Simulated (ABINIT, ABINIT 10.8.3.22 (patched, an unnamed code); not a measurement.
# Converging GW for MgS (F-43m) in ABINIT

Aim: raise bands and screening cutoff together for MgS (F-43m) and follow gap and time.

Program: ABINIT 10.8.3.22 (patched build). Level of theory: LDA and many-body steps on it, plane waves. Results are calculated unless marked as measured.

## Step 1: The starting structure

Symmetry: F-43m, No. 216, cubic system. The conventional cell has a = 5.666 Å, b = 5.666 Å, c = 5.666 Å, α = 90.00°, β = 90.00°, γ = 90.00°. Nearest to Mg lie 4 S at 2.45 Å. Nearest to S lie 4 Mg at 2.45 Å. Farther neighbours and most contacts between anions are not listed.

The cell and positions are those that the Materials Project relaxed with its own functionals (PBE, PBE+U or r2SCAN), kept fixed. This is not the form that MgS usually takes at ambient conditions.

## Step 2: Empty states on the mesh, 4×4×4 mesh, 89 bands

This step: ABINIT 10.8.3.22 (patched build); DFT, LDA, plane waves, norm-conserving pseudopotentials.

The sums over transitions need many empty states on a uniform mesh; this step solves for them.

run.abi reads:

```
acell 3*1.0 Angstrom
rprim 
  -0.000000000000 2.833120046800 2.833120046800
  2.833120046800 -0.000000000000 2.833120046800
  2.833120046800 2.833120046800 -0.000000000000
ntypat 2
znucl 12 16
natom 2
typat 1 2
xred 
  0.000000000000 0.000000000000 0.000000000000
  0.750000000000 0.750000000000 0.750000000000
pp_dirpath "pseudos"
pseudos "Mg.upf, S.upf"
ecut 38
ngkpt 4 4 4
nshiftk 1
shiftk 0 0 0
kptopt 1
chksymbreak 0
iscf -2
irdden 1
istwfk *1
nband 89
nbdbuf 8
tolwfr 1e-09
nstep 60
prtvol 0
indata_prefix "in"
outdata_prefix "out"
tmpdata_prefix "tmp"
```

Started as:

```console
$ abinit run.abi > log
```

Numbers of over 12 decimals in the logs are rounded to 6 here.

What it wrote:

```text
.Version 10.8.3.22 of ABINIT. v10.8.2 released Aug 2026.

 Symmetries : space group F-4 3 m (#216); Bravais cF (face-center cubic)
[... echo of the input left out ...]
== DATASET  1 ==================================================================
-   mpi_nproc: 1, omp_nthreads: -1 (-1 if OMP is not activated)

--- !DatasetInfo
iteration_state: {dtset: 1, }
dimensions: {natom: 2, nkpt: 8, mband: 89, nsppol: 1, nspinor: 1, nspden: 1, mpw: 3479, }
cutoff_energies: {ecut:  38.0, pawecutdg:  -1.0, }
[...]
2.59960    2.64356    2.68157    2.68157    2.68157    2.81708    2.81708    2.81708
   2.94385    2.94385    2.94385    2.99406    2.99406    3.01621    3.01621    3.01621
   3.09984
 prteigrs : prtvol=0 or 1, do not print more k-points.

== END DATASET(S) ==============================================================
================================================================================

 -outvars: echo values of variables after computation  --------
            nband          89
             nkpt           8
          spgroup         216
 [... the other variables as echoed above ...]

 Calculation completed.
```

Run time: 55 s. Hardware: 1 MPI rank of Arm Neoverse V1, shared host; peak memory 0.1 GiB.

This step gave:

```yaml
gap: 3.165 eV
k_of_the_valence_top: 0, 0, 0
k_of_the_conduction_bottom: 0, 0, 0
least_direct_gap: 3.165 eV
k_points_computed: 8
lowest_point_of_the_top_converged_band_above_the_valence_top: 71.2669 eV
```

On this mesh the gap is 3.165 eV.

The density comes from a self-consistent run that is not shown.

## Step 3: Screening, 4×4×4 mesh, 17 bands, screening to 62.6 eV

The RPA dielectric matrix is built and inverted for each q.

This step: RPA screening on LDA, plane waves, norm-conserving pseudopotentials.

run.abi, as its differences from that of step 2:

```diff
@@ -20,10 +20,11 @@
 chksymbreak 0
-iscf -2
-irdden 1
 istwfk *1
-nband 89
-nbdbuf 8
-tolwfr 1e-09
-nstep 60
-prtvol 0
+occopt 1
+irdwfk 1
+optdriver 3
+nband 17
+ecuteps 2.3
+inclvkb 2
+awtr 1
+symchi 1
 indata_prefix "in"
```

Started as:

```console
$ abinit run.abi > log
```

What it wrote:

```text
.Version 10.8.3.22 of ABINIT. v10.8.2 released Aug 2026.

 Symmetries : space group F-4 3 m (#216); Bravais cF (face-center cubic)
[... echo of the input left out ...]
== DATASET  1 ==================================================================
-   mpi_nproc: 1, omp_nthreads: -1 (-1 if OMP is not activated)

--- !DatasetInfo
iteration_state: {dtset: 1, }
dimensions: {natom: 2, nkpt: 8, mband: 17, nsppol: 1, nspinor: 1, nspden: 1, mpw: 3479, }
cutoff_energies: {ecut:  38.0, pawecutdg:  -1.0, }
electrons: {nelect:   1.60000000E+01, charge:   0.00000000E+00, occopt:   1.00000000E+00, tsmear:   1.00000000E-02, }

 SCREENING: Calculation of the susceptibility and dielectric matrices

 Based on a program developped by R.W. Godby, V. Olevano, G. Onida, and L. Reining.
 Incorporated in ABINIT by V. Olevano, G.-M. Rignanese, and M. Torrent.
.Using double precision arithmetic ; gwpc =  8

[... cell and pseudopotentials left out ...]
--------------------------------------------------------------------------------

 ==== K-mesh for the wavefunctions ====
 Number of points in the irreducible wedge :     8
[... list of points left out ...]
 Together with 24 symmetry operations and time-reversal symmetry
 yields    64 points in the full Brillouin Zone.

 ==== Q-mesh for the screening function ====
 Number of points in the irreducible wedge :     8
[... list of points left out ...]
 Together with 24 symmetry operations and time-reversal symmetry
 yields    64 points in the full Brillouin Zone.

 setmesh: FFT mesh size selected  =    25x   25x   25
          total number of points  =        15625

 vcoul_init : cutoff-mode = AUXILIARY_FUNCTION
 q-points for optical limit:   1
     1)      0.000010    0.000020    0.000030

- screening: taking advantage of time-reversal symmetry
- Maximum band index for partially occupied states nbvw = 8
- Remaining bands to be divided among processors   nbcw = 9
- Number of bands treated by each node ~9

 Number of electrons calculated from density =   16.0000; Expected =   16.0000
 average of density, n =  0.052131
 r_s =    1.6606
 omega_plasma =   22.0244 [eV]

 calculating chi0 at frequencies [eV] :
  1    0.000000E+00    0.000000E+00
  2    0.000000E+00    2.202444E+01

--------------------------------------------------------------------------------
  q-point number  1        q = ( 0.000000, 0.000000, 0.000000) [r.l.u.]
--------------------------------------------------------------------------------
[... chi0 elements left out ...]
 For q-point:  0.000010 0.000020 0.000030
  dielectric constant =   4.3366
  dielectric constant without local fields =   5.1121

  Average fulfillment of the sum rule on Im[epsilon] for q-point    1 :     14.07  [%]
[... wings left out ...]
  q-point number  2        q = ( 0.250000, 0.000000, 0.000000) [r.l.u.]
--------------------------------------------------------------------------------
[... chi0 elements left out ...]
  Average fulfillment of the sum rule on Im[epsilon] for q-point    2 :     35.55  [%]

 [... 6 further q-points ...]
```

Wall time 4.7 s (1 MPI rank); peak memory 0.16 GiB.

Numbers from this step:

| Item | Value |
| --- | --- |
| ε∞ with local fields, on this mesh, along the program's q direction | 4.337 |
| the same without local fields | 5.112 |
| plasma frequency | 22.02 eV |
| plane waves in the screening matrix | 59 |

Local fields lower ε∞ by 15 %. On a Γ-centred mesh this coarse the value itself is usually too large, while a short band sum pulls it down.

## Step 4: 17 bands, 62.6 eV

The self-energy is evaluated for the states that the input lists, and the levels follow from it, in one-shot runs by the linearised quasiparticle equation.

This step: G0W0 on LDA, plane waves, norm-conserving pseudopotentials.

run.abi, as its differences from that of step 3:

```diff
@@ -23,8 +23,15 @@
 irdwfk 1
-optdriver 3
+optdriver 4
 nband 17
+gwcalctyp 0
+ecutsigx 38
+symsigma 1
+nkptgw 1
+kptgw 
+  0.0000000000 0.0000000000 0.0000000000
+bdgw 
+  6 12
 ecuteps 2.3
-inclvkb 2
-awtr 1
-symchi 1
+irdscr 1
+ppmodel 1
 indata_prefix "in"
```

Started as:

```console
$ abinit run.abi > log
```

What it wrote:

```text
.Version 10.8.3.22 of ABINIT. v10.8.2 released Aug 2026.

 Symmetries : space group F-4 3 m (#216); Bravais cF (face-center cubic)
[... echo of the input left out ...]
== DATASET  1 ==================================================================
-   mpi_nproc: 1, omp_nthreads: -1 (-1 if OMP is not activated)

--- !DatasetInfo
iteration_state: {dtset: 1, }
dimensions: {natom: 2, nkpt: 8, mband: 17, nsppol: 1, nspinor: 1, nspden: 1, mpw: 3479, }
cutoff_energies: {ecut:  38.0, pawecutdg:  -1.0, }
electrons: {nelect:   1.60000000E+01, charge:   0.00000000E+00, occopt:   1.00000000E+00, tsmear:   1.00000000E-02, }

 SIGMA: Calculation of the GW corrections

 Based on a program developped by R.W. Godby, V. Olevano, G. Onida, and L. Reining.
 Incorporated in ABINIT by V. Olevano, G.-M. Rignanese, and M. Torrent.
.Using double precision arithmetic ; gwpc =  8

[... cell and pseudopotentials left out ...]
--------------------------------------------------------------------------------

 ==== K-mesh for the wavefunctions ====
 Number of points in the irreducible wedge :     8
[... list of points left out ...]
 Together with 24 symmetry operations and time-reversal symmetry
 yields    64 points in the full Brillouin Zone.

 ==== Q-mesh for screening function ====
 Number of points in the irreducible wedge :     8
[... list of points left out ...]
 Together with 24 symmetry operations and time-reversal symmetry
 yields    64 points in the full Brillouin Zone.

 vcoul_init : cutoff-mode = AUXILIARY_FUNCTION
 q-points for optical limit:   1
     1)      0.000010    0.000020    0.000030
 setmesh: FFT mesh size selected  =    45x   45x   45
          total number of points  =        91125

 Number of electrons calculated from density =   16.0000; Expected =   16.0000
 average of density, n =  0.052131
 r_s =    1.6606
 omega_plasma =   22.0244 [eV]

 === KS Band Gaps ===
  >>>> For spin  1
   Minimum direct gap =   3.1654 [eV], located at k-point      :   0.0000  0.0000  0.0000
   Fundamental gap    =   3.1654 [eV], Top of valence bands at :   0.0000  0.0000  0.0000
                                       Bottom of conduction at :   0.0000  0.0000  0.0000
 SIGMA fundamental parameters:
 PLASMON POLE MODEL  1
 number of plane-waves for SigmaX                 3479
 number of plane-waves for SigmaC and W             59
 number of plane-waves for wavefunctions          3479
 number of bands                                    17
 number of independent spin polarizations            1
 number of spinorial components                      1
 number of k-points in IBZ                           8
 number of q-points in IBZ                           8
 number of symmetry operations                      24
 number of k-points in BZ                           64
 number of q-points in BZ                           64
 number of frequencies for dSigma/dE                 9
 frequency step for dSigma/dE [eV]                0.25
 number of omega for Sigma on real axis              0
 max omega for Sigma on real axis  [eV]           0.00
 zcut for avoiding poles [eV]                     0.10

 EPSILON^-1 parameters (SCR file):
 dimension of the eps^-1 matrix on file             59
 dimension of the eps^-1 matrix used                59
 number of plane-waves for wavefunctions          3479
 number of bands                                    17
 number of q-points in IBZ                           8
 number of frequencies                               2
 number of real frequencies                          1
 number of imag frequencies                          1

 matrix elements of self-energy operator (all in [eV])

 Perturbative Calculation

--- !SelfEnergy_ee
iteration_state: {dtset: 1, }
kpoint     : [   0.000,    0.000,    0.000, ]
spin       : 1
KS_gap     :    3.165
QP_gap     :    4.895
Delta_QP_KS:    1.729
data: !SigmaeeData |
     Band     E0 <VxcDFT>   SigX SigC(E0)      Z dSigC/dE  Sig(E)    E-E0       E
        6   1.305 -12.870 -16.221   2.915   0.788  -0.269 -13.214  -0.344   0.961
        7   1.305 -12.870 -16.221   2.915   0.788  -0.269 -13.214  -0.344   0.961
        8   1.305 -12.870 -16.221   2.915   0.788  -0.269 -13.214  -0.344   0.961
        9   4.470  -9.360  -5.069  -2.616   0.827  -0.209  -7.974   1.385   5.855
       10   9.041 -10.175  -4.841  -2.683   0.825  -0.212  -7.988   2.186  11.227
       11   9.041 -10.175  -4.841  -2.683   0.825  -0.212  -7.988   2.186  11.227
       12   9.041 -10.175  -4.841  -2.683   0.825  -0.212  -7.988   2.186  11.227

== END DATASET(S) ==============================================================
================================================================================

 -outvars: echo values of variables after computation  --------
           etotal      0.0000000000E+00
            nband          17
             nkpt           8
          spgroup         216
 [... the other variables as echoed above ...]

 Calculation completed.
```

Elapsed: 2.7 s, on 1 MPI rank; peak memory 0.21 GiB.

Numbers from this step:

```yaml
g0w0_gap_on_the_points_computed: 4.894 eV
starting_gap_on_the_mesh: 3.165 eV
k_of_the_valence_top: 0, 0, 0
k_of_the_conduction_bottom: 0, 0, 0
z_at_the_valence_top: 0.788
z_at_the_conduction_bottom: 0.827
least_direct_g0w0_gap_on_the_computed_points: 4.894 eV
```

The gap on the mesh goes from 3.17 eV to 4.89 eV, a correction of +1.73 eV.

## Step 5: Screening, 4×4×4 mesh, 38 bands, screening to 114.3 eV

This step: RPA screening on LDA, plane waves, norm-conserving pseudopotentials.

run.abi, as its differences from that of step 4:

```diff
@@ -23,15 +23,8 @@
 irdwfk 1
-optdriver 4
-nband 17
-gwcalctyp 0
-ecutsigx 38
-symsigma 1
-nkptgw 1
-kptgw 
-  0.0000000000 0.0000000000 0.0000000000
-bdgw 
-  6 12
-ecuteps 2.3
-irdscr 1
-ppmodel 1
+optdriver 3
+nband 38
+ecuteps 4.2
+inclvkb 2
+awtr 1
+symchi 1
 indata_prefix "in"
```

Started as:

```console
$ abinit run.abi > log
```

What it wrote:

```text
.Version 10.8.3.22 of ABINIT. v10.8.2 released Aug 2026.

 Symmetries : space group F-4 3 m (#216); Bravais cF (face-center cubic)
[... echo of the input left out ...]
== DATASET  1 ==================================================================
-   mpi_nproc: 1, omp_nthreads: -1 (-1 if OMP is not activated)

--- !DatasetInfo
iteration_state: {dtset: 1, }
dimensions: {natom: 2, nkpt: 8, mband: 38, nsppol: 1, nspinor: 1, nspden: 1, mpw: 3479, }
cutoff_energies: {ecut:  38.0, pawecutdg:  -1.0, }
electrons: {nelect:   1.60000000E+01, charge:   0.00000000E+00, occopt:   1.00000000E+00, tsmear:   1.00000000E-02, }

 SCREENING: Calculation of the susceptibility and dielectric matrices

 Based on a program developped by R.W. Godby, V. Olevano, G. Onida, and L. Reining.
 Incorporated in ABINIT by V. Olevano, G.-M. Rignanese, and M. Torrent.
.Using double precision arithmetic ; gwpc =  8

[... cell and pseudopotentials left out ...]
--------------------------------------------------------------------------------

 ==== K-mesh for the wavefunctions ====
 Number of points in the irreducible wedge :     8
[... list of points left out ...]
 Together with 24 symmetry operations and time-reversal symmetry
 yields    64 points in the full Brillouin Zone.

 ==== Q-mesh for the screening function ====
 Number of points in the irreducible wedge :     8
[... list of points left out ...]
 Together with 24 symmetry operations and time-reversal symmetry
 yields    64 points in the full Brillouin Zone.

 setmesh: FFT mesh size selected  =    27x   27x   27
          total number of points  =        19683

 vcoul_init : cutoff-mode = AUXILIARY_FUNCTION
 q-points for optical limit:   1
     1)      0.000010    0.000020    0.000030

- screening: taking advantage of time-reversal symmetry
- Maximum band index for partially occupied states nbvw = 8
- Remaining bands to be divided among processors   nbcw = 30
- Number of bands treated by each node ~30

 Number of electrons calculated from density =   16.0000; Expected =   16.0000
 average of density, n =  0.052131
 r_s =    1.6606
 omega_plasma =   22.0244 [eV]

 calculating chi0 at frequencies [eV] :
  1    0.000000E+00    0.000000E+00
  2    0.000000E+00    2.202444E+01

--------------------------------------------------------------------------------
  q-point number  1        q = ( 0.000000, 0.000000, 0.000000) [r.l.u.]
--------------------------------------------------------------------------------
[... chi0 elements left out ...]
 For q-point:  0.000010 0.000020 0.000030
  dielectric constant =   4.3662
  dielectric constant without local fields =   5.1451

  Average fulfillment of the sum rule on Im[epsilon] for q-point    1 :     37.93  [%]
[... wings left out ...]
  q-point number  2        q = ( 0.250000, 0.000000, 0.000000) [r.l.u.]
--------------------------------------------------------------------------------
[... chi0 elements left out ...]
  Average fulfillment of the sum rule on Im[epsilon] for q-point    2 :     49.92  [%]

 [... 6 further q-points ...]
```

It took 16 s on 1 MPI rank; peak memory 0.18 GiB.

This step gave:

```
ε∞ with local fields, on this mesh, along the program's q direction : 4.366
the same without local fields                                       : 5.145
plasma frequency                                                    : 22.02 eV
plane waves in the screening matrix                                 : 137
```

(Continued in part 2 of 2.)

[Paths, hosts, dates, memory and timing lines, banners, echoed tables and standing remarks are left out of the program output.]

[Logs are printed without paths, hosts, clocks, repeated set-up lines and the standing remarks that a program may print on its own settings, such as how far it seeks lower states.]

[Runs of the session that timed out or met a known fault of the program may be left out.]

[Hosts, paths, dates, database ids (printed as entryN), source tags and the programs' standing remarks are cut or masked in the printed files.]

[G0W0 gaps are taken among the corrected bands and points alone; a level outside them can change the order at an edge.]

[Where the unnamed code stands beside ABINIT at settings called matched, ABINIT's density can come from a denser mesh and the files from another edition; pairs whose starting gaps differed by over 0.03 eV were left out, so agreement reads better than it is.]
